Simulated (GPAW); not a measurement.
# Optical spectrum of CdS (Hawleyite), level by level

Settings are changed, step by step, from a base run on CdS (Hawleyite).

Method: DFT, revPBE, plane-wave PAW (GPAW data sets), scalar-relativistic, RPA, optical limit, in GPAW 26.7.0.

**1. The starting structure**

It takes space group F-43m (No. 216, cubic). The conventional cell has a = 5.833 Å, b = 5.833 Å, c = 5.833 Å, α = 90.00°, β = 90.00°, γ = 90.00°. Cd has 4 S at 2.53 Å nearest. S has 4 Cd at 2.53 Å nearest. Farther neighbours and most contacts between anions are not listed.

**2. Ground state**

First the ground state: is it a metal or has it a gap?

This step: DFT, revPBE, plane-wave PAW (GPAW data sets), scalar-relativistic, ground state (GPAW 26.7.0).

Contents of gs.py:

```python
from ase import Atoms
from ase.dft.bandgap import bandgap
from gpaw import GPAW, PW, FermiDirac

atoms = Atoms(['Cd', 'S'],
              cell=[[0.000000000000, 2.916500000000, 2.916500000000],
                    [2.916500000000, 0.000000000000, 2.916500000000],
                    [2.916500000000, 2.916500000000, 0.000000000000]],
              scaled_positions=[[0.000000000000, 0.000000000000, 0.000000000000],
                                [0.750000000000, 0.750000000000, 0.750000000000]],
              pbc=[True, True, True])
atoms.calc = GPAW(mode=PW(500), xc='revPBE', kpts={'size': (7, 7, 7), 'gamma': True},
                  occupations=FermiDirac(0.05), maxiter=150, txt='gs.txt')
print('energy (eV)', atoms.get_potential_energy())
print('Fermi level (eV)', atoms.calc.get_fermi_level())
print('valence electrons', atoms.calc.get_number_of_electrons())
print('gap (eV)', bandgap(atoms.calc, output=None)[0])
print('direct gap (eV)', bandgap(atoms.calc, direct=True, output=None)[0])
atoms.calc.write('gs.gpw')
```

Launch:

```sh
OMP_NUM_THREADS=1 python gs.py
```

Numbers of over 12 decimals in the logs are rounded to 6 here.

Log:

```text
__  _  _
 | _ |_)|_||  |
 |__||  | ||/\| - 26.7.0

Versions:
  Python: 3.12.14
  ASE:    3.29.0
  Numpy:  2.5.5
  Scipy:  1.18.1
  Libxc:  7.0.0

Input parameters:
  mode=PW(ecut=500.0),
  kpts=MonkhorstPack(size=(7, 7, 7), gamma=True),
  maxiter=150,
  occupations=Occupations(name='fermi-dirac', width=0.05, fixmagmom=False),
  xc=XC(name='revPBE')

Diagonalizing LCAO Hamiltonian
Converting LCAO to pw mode

[...]
|          1 |        -4.003 |     2.000 |
|          2 |        -4.003 |     2.000 |
[...]
|         11 |        10.243 |     0.000 |
|         12 |        10.243 |     0.000 |

Gap: 1.264 eV
Transition (v -> c):
  (s=0, k=0, n=8, [0.00, 0.00, 0.00]) -> (s=0, k=0, n=9, [0.00, 0.00, 0.00])
No difference between direct/indirect transitions

--- standard output ---
energy (eV) -5.724326
Fermi level (eV) 4.353355
valence electrons 18.0
gap (eV) 1.264051
direct gap (eV) 1.264051
[key lines of the parts left out:]
Converged in 9 steps
Free energy:      -5.724326
dipole moment: (-16.457835, -16.457835, -16.457835)  # |e|*Ang
```

The job ended after 6.9 s (1 thread of Intel Xeon Platinum 8488C (Sapphire Rapids), shared host; peak memory 0.15 GiB).

This step gave:

```
energy                 : -5.724 eV
Fermi energy           : 4.353 eV
gap on the k-mesh      : 1.264 eV
direct gap on the mesh : 1.264 eV
electrons              : 18
```

There is a gap, 1.26 eV on this mesh (points off the mesh can give less), so no carriers' term is needed.

**3. Bands for the response**

The response needs many more empty bands than the density does.

This step: DFT, revPBE, plane-wave PAW (GPAW data sets), scalar-relativistic, bands at fixed density (GPAW 26.7.0).

Contents of nscf.py:

```python
from ase.dft.bandgap import bandgap
from gpaw import GPAW, FermiDirac

calc = GPAW('gs.gpw').fixed_density(kpts={'size': (10, 10, 10), 'gamma': True}, nbands=41, convergence={'bands': 35},
                                    occupations=FermiDirac(0.001), txt='nscf.txt')
print('gap (eV)', bandgap(calc, output=None)[0])
print('direct gap (eV)', bandgap(calc, direct=True, output=None)[0])
print('top band over the Fermi level (eV)', min(calc.get_eigenvalues(kpt=k)[34] for k in range(len(calc.get_ibz_k_points()))) - calc.get_fermi_level())
calc.write('full.gpw', mode='all')
```

Launch:

```sh
OMP_NUM_THREADS=1 python nscf.py
```

Log:

```text
Diagonalizing LCAO Hamiltonian
Converting LCAO to pw mode
convergence criteria:
- Maximum integral of absolute [eigenst]ate change: 4e-08 eV^2 / valence electron
maximum number of iterations: 150

SCF iterations
|iter     |      energy | eigst |  dens |
|iter:   1||             | +3.57 |       |
|iter:   2||             | +2.03 |       |
|iter:   3||             | +0.99 |       |
[...]
|iter:  14||             | -6.64 |       |
|iter:  15||             | -7.22 |       |
|iter:  16||             | -7.66c|       |
SCF steps: 16
  __  _  _
 | _ |_)|_||  |
 |__||  | ||/\| - 26.7.0

Versions:
  Python: 3.12.14
  ASE:    3.29.0
  Numpy:  2.5.5
  Scipy:  1.18.1
  Libxc:  7.0.0

Input parameters:
  mode=PW(ecut=500.0),
  convergence={'bands': 35},
  gpts=array([24, 24, 24]),
  kpts=MonkhorstPack(size=(10, 10, 10), gamma=True),
  maxiter=150,
  nbands=41,
  occupations=Occupations(name='fermi-dirac', width=0.001, fixmagmom=False),
  parallel={},
  xc=XC(name='revPBE')

--- standard output ---
gap (eV) 1.264051
direct gap (eV) 1.264051
top band over the Fermi level (eV) 31.223465
```

The job ended after 54 s (1 thread; peak memory 0.2 GiB).

**4. Dielectric function, RPA**

Transitions between filled and empty bands, summed over the zone, give the optical response, so mesh, band count and broadening shape it.

The induced potential is part of this response.

This step: DFT, revPBE, plane-wave PAW (GPAW data sets), scalar-relativistic, RPA, optical limit (GPAW 26.7.0).

Contents of df.py:

```python
from gpaw.response.df import DielectricFunction

df = DielectricFunction('full.gpw', frequencies={'type': 'nonlinear', 'domega0': 0.03, 'omega2': 8},
                        ecut=50,
                        eta=0.2,
                        nbands=35,
                        txt='df.txt')
for direction in ['x']:
    df.get_dielectric_function(xc='RPA', direction=direction, filename=f'df_{direction}.csv')
```

Launch:

```sh
OMP_NUM_THREADS=1 python df.py
```

Log:

```text
Using integrator: PointIntegrator
NonLinearFrequencyDescriptor(from 0.000 to 49.462 eV, 464 points)
Nonperiodic BCs:  [False False False]
Using integrator: PointIntegrator
NonLinearFrequencyDescriptor(from 0.000 to 49.462 eV, 464 points)
Nonperiodic BCs:  [False False False]

Calculating chi0 body with:
    Ground state adapter containing:
    Number of spins: 1
    Number of kpoints: 1000
    Number of irreducible kpoints: 47
    Number of completely occupied states: 9
    Number of partially occupied states: 9

    Linear response parametrization:
    q_c: [0.0, 0.0, 0.0]
[...]
Calculating chi0 optical extensions with:
    Ground state adapter containing:
    Number of spins: 1
    Number of kpoints: 1000
    Number of irreducible kpoints: 47
    Number of completely occupied states: 9
    Number of partially occupied states: 9

    Linear response parametrization:
    Number of frequency points: 464
    Planewave cutoff: 50.0
    Number of bands: 35
    Number of planewaves: 51
    Broadening (eta): 0.2
Integrating chi0 head and wings.

Symmetries of q_c:
    Direct symmetries (Uq -> q): 24
    Indirect symmetries (TUq -> q): 24
In total 48 allowed symmetries.

47 groups of equivalent kpoints. 95.3% reduction.

Integral kind: spectral function wings
```

Elapsed: 7.8 s, on 1 thread; peak memory 0.28 GiB.

Numbers from this step:

```
electronic dielectric constant ε∞, mean over x, y and z (by symmetry where fewer were run) : 5.622
```

The Im ε, E ∥ x has structure finer than the step of the table below, so its rows give means over 1 eV, whole bins alone (the curve runs from 0 to 19.9 eV). Peaks (eV: height): 4.4: 4.74, 6.0: 6.17, 7.7: 5.16.

Sum at mesh points, not converged in k; values under the direct gap are tails of Lorentzian lines. Im ε, E ∥ x against photon energy; means over each step:

```
photon energy (eV)  Im ε, E ∥ x
                 1        0.475
                 2         1.39
                 3         2.31
                 4         4.01
                 5         4.21
                 6         5.65
                 7         4.47
                 8         4.72
                 9         3.04
                10         1.80
                11         1.48
                12         1.36
                13         1.08
                14        0.953
                15        0.803
                16        0.568
                17        0.570
                18        0.530
                19        0.469
```

**5. ALDA kernel**

The adiabatic LDA kernel adds short-range exchange and correlation to the response; in crystals it binds no excitons.

This step: DFT, revPBE, plane-wave PAW (GPAW data sets), scalar-relativistic, linear-response TDDFT with the ALDA kernel, optical limit (GPAW 26.7.0).

df.py: that of step 4 with these lines changed.

```diff
@@ -8,2 +8,2 @@
 for direction in ['x']:
-    df.get_dielectric_function(xc='RPA', direction=direction, filename=f'df_{direction}.csv')
+    df.get_dielectric_function(xc='ALDA', direction=direction, filename=f'df_{direction}.csv')
```

Launch:

```sh
OMP_NUM_THREADS=1 python df.py
```

Log:

```text
Using integrator: PointIntegrator
NonLinearFrequencyDescriptor(from 0.000 to 49.462 eV, 464 points)
Nonperiodic BCs:  [False False False]
Using integrator: PointIntegrator
NonLinearFrequencyDescriptor(from 0.000 to 49.462 eV, 464 points)
Nonperiodic BCs:  [False False False]

Calculating chi0 body with:
    Ground state adapter containing:
    Number of spins: 1
    Number of kpoints: 1000
    Number of irreducible kpoints: 47
    Number of completely occupied states: 9
    Number of partially occupied states: 9

    Linear response parametrization:
    q_c: [0.0, 0.0, 0.0]
[...]
Calculating chi0 optical extensions with:
    Ground state adapter containing:
    Number of spins: 1
    Number of kpoints: 1000
    Number of irreducible kpoints: 47
    Number of completely occupied states: 9
    Number of partially occupied states: 9

    Linear response parametrization:
    Number of frequency points: 464
    Planewave cutoff: 50.0
    Number of bands: 35
    Number of planewaves: 51
    Broadening (eta): 0.2
Integrating chi0 head and wings.

Symmetries of q_c:
    Direct symmetries (Uq -> q): 24
    Indirect symmetries (TUq -> q): 24
In total 48 allowed symmetries.

47 groups of equivalent kpoints. 95.3% reduction.

Integral kind: spectral function wings
```

Elapsed: 9.5 s, on 1 thread; peak memory 0.57 GiB.

This step gave:

```
electronic dielectric constant ε∞, mean over x, y and z (by symmetry where fewer were run) : 5.884
main peak of Im epsilon, first axis                                                        : 5.981 eV
```

The Im ε has structure finer than the step of the table below, so its rows give means over 1 eV, whole bins alone (the curve runs from 0 to 19.9 eV). Peaks (eV: height): base run 4.4: 4.74, 6.0: 6.17, 7.7: 5.16; ALDA kernel 4.3: 5.17, 6.0: 6.44, 7.7: 5.41.

The runs together. Table of Im ε by photon energy; means over each step:

```
photon energy (eV)  base run  ALDA kernel
                 1     0.475        0.497
                 2      1.39         1.48
                 3      2.31         2.53
                 4      4.01         4.41
                 5      4.21         4.54
                 6      5.65         5.94
                 7      4.47         4.70
                 8      4.72         4.89
                 9      3.04         3.02
                10      1.80         1.83
                11      1.48         1.56
                12      1.36         1.40
                13      1.08         1.04
                14     0.953        0.948
                15     0.803        0.775
                16     0.568        0.557
                17     0.570        0.574
                18     0.530        0.524
                19     0.469        0.462
```

ε∞ goes from 5.62 to 5.88, at about the same cost with the bands' step included (this step alone took 9.5 s, against 7.8 s).

**6. Bootstrap kernel with scissors of 1.5 eV**

The bootstrap kernel takes its long-range strength from the dielectric function itself, with no typed parameter.

This step: DFT, revPBE, plane-wave PAW (GPAW data sets), scalar-relativistic, linear-response TDDFT with the bootstrap kernel, optical limit (GPAW 26.7.0).

df.py: that of step 5 with these lines changed.

```diff
@@ -6,4 +6,5 @@
                         nbands=35,
+                        eshift=1.5,
                         txt='df.txt')
 for direction in ['x']:
-    df.get_dielectric_function(xc='ALDA', direction=direction, filename=f'df_{direction}.csv')
+    df.get_dielectric_function(xc='Bootstrap', direction=direction, filename=f'df_{direction}.csv')
```

Launch:

```sh
OMP_NUM_THREADS=1 python df.py
```

Log:

```text
Using integrator: PointIntegrator
NonLinearFrequencyDescriptor(from 0.000 to 49.462 eV, 464 points)
Nonperiodic BCs:  [False False False]
Using integrator: PointIntegrator
NonLinearFrequencyDescriptor(from 0.000 to 49.462 eV, 464 points)
Nonperiodic BCs:  [False False False]

Calculating chi0 body with:
    Ground state adapter containing:
    Number of spins: 1
    Number of kpoints: 1000
    Number of irreducible kpoints: 47
    Number of completely occupied states: 9
    Number of partially occupied states: 9

    Linear response parametrization:
    q_c: [0.0, 0.0, 0.0]
[...]
Calculating chi0 optical extensions with:
    Ground state adapter containing:
    Number of spins: 1
    Number of kpoints: 1000
    Number of irreducible kpoints: 47
    Number of completely occupied states: 9
    Number of partially occupied states: 9

    Linear response parametrization:
    Number of frequency points: 464
    Planewave cutoff: 50.0
    Number of bands: 35
    Number of planewaves: 51
    Broadening (eta): 0.2
Integrating chi0 head and wings.

Symmetries of q_c:
    Direct symmetries (Uq -> q): 24
    Indirect symmetries (TUq -> q): 24
In total 48 allowed symmetries.

47 groups of equivalent kpoints. 95.3% reduction.

Integral kind: spectral function wings
```

The job ended after 7.5 s (1 thread; peak memory 0.28 GiB).

Numbers from this step:

| Property | Result |
| --- | --- |
| electronic dielectric constant ε∞, mean over x, y and z (by symmetry where fewer were run) | 5.261 |
| main peak of Im epsilon, first axis | 7.297 eV |

(Continued in part 2 of 2.)

[Machine, clock and banner lines and Python warnings are left out of the logs.]

[Logs are printed without paths, hosts, clocks, repeated set-up lines and the standing remarks that a program may print on its own settings, such as how far it seeks lower states.]

[Hosts, paths, dates, database ids (printed as entryN), source tags and the programs' standing remarks are cut or masked in the printed files.]
